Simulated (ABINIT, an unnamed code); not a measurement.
Two runs on CdS (Hawleyite).

The structure is cubic, space group F-43m (No. 216). The conventional cell has a = 5.833 Å, b = 5.833 Å, c = 5.833 Å, α = 90.00°, β = 90.00°, γ = 90.00°. Nearest to Cd lie 4 S at 2.53 Å. Nearest to S lie 4 Cd at 2.53 Å. Farther neighbours and most contacts between anions are not listed.

```xyz
2
Lattice="0.0000 2.9165 2.9165 2.9165 0.0000 2.9165 2.9165 2.9165 0.0000" Properties=species:S:1:pos:R:3 pbc="T T T"
Cd    0.0000    0.0000    0.0000
S     1.4582    1.4583    1.4582
```

The cell and positions come from the Crystallography Open Database and are kept as given unless a step says otherwise.

The first (ABINIT, G0W0 on PBE, norm-conserving files, 4×4×4 mesh, 58 bands, screening to 114.3 eV, Godby-Needs plasmon pole) moved the gap on the mesh from 1.14 eV to 2.03 eV.

Question: What gap does the second give (ABINIT, G0W0 on PBE, norm-conserving files, 4×4×4 mesh, 125 bands, screening to 176.9 eV, Godby-Needs plasmon pole)?

2.09 eV, that is +0.05 eV from the first. More bands and a higher cutoff deepen the correlation part, unequally for the two edges.

In the G0W0 run levels were corrected at 1 k point alone, so a gap called «on the mesh» is the least over those, and an edge elsewhere would be missed.

The 4×4×4 mesh is coarse for this cell, which bears on the long-range parts of exchange and screening.

Wall times in the study that this comes from, which may hold more runs than are used here (ABINIT, PBE, CdS, 2 atoms, cutoff 47 Ha), all on 4 MPI ranks of Intel Xeon Platinum 8488C (Sapphire Rapids), shared host:

| run | k-mesh | bands | screening cutoff | frequencies | wall time |
| --- | --- | --- | --- | --- | --- |
| SCF | 6×6×6 | – | – | – | 16 s |
| states at fixed density | 4×4×4 | 137 | – | – | 53 s |
| screening | 4×4×4 | 58 | 4.2 Ha | plasmon pole | 15 s |
| G0W0 self-energy | 4×4×4 | 58 | 4.2 Ha | plasmon pole | 3.8 s |
| screening | 4×4×4 | 125 | 6.5 Ha | plasmon pole | 58 s |
| G0W0 self-energy | 4×4×4 | 125 | 6.5 Ha | plasmon pole | 9.1 s |

Each time is that of one step. Some steps read the files of earlier runs, which need not all be listed here.

[Paths, hosts, dates, memory and timing lines, banners, echoed tables and standing remarks are left out of the program output.]

[Logs are printed without paths, hosts, clocks, repeated set-up lines and the standing remarks that a program may print on its own settings, such as how far it seeks lower states.]

[Runs of the session that timed out or met a known fault of the program may be left out.]

[Hosts, paths, dates, database ids (printed as entryN), source tags and the programs' standing remarks are cut or masked in the printed files.]

[G0W0 gaps are taken among the corrected bands and points alone; a level outside them can change the order at an edge.]

[Where the unnamed code stands beside ABINIT at settings called matched, ABINIT's density can come from a denser mesh and the files from another edition; pairs whose starting gaps differed by over 0.03 eV were left out, so agreement reads better than it is.]
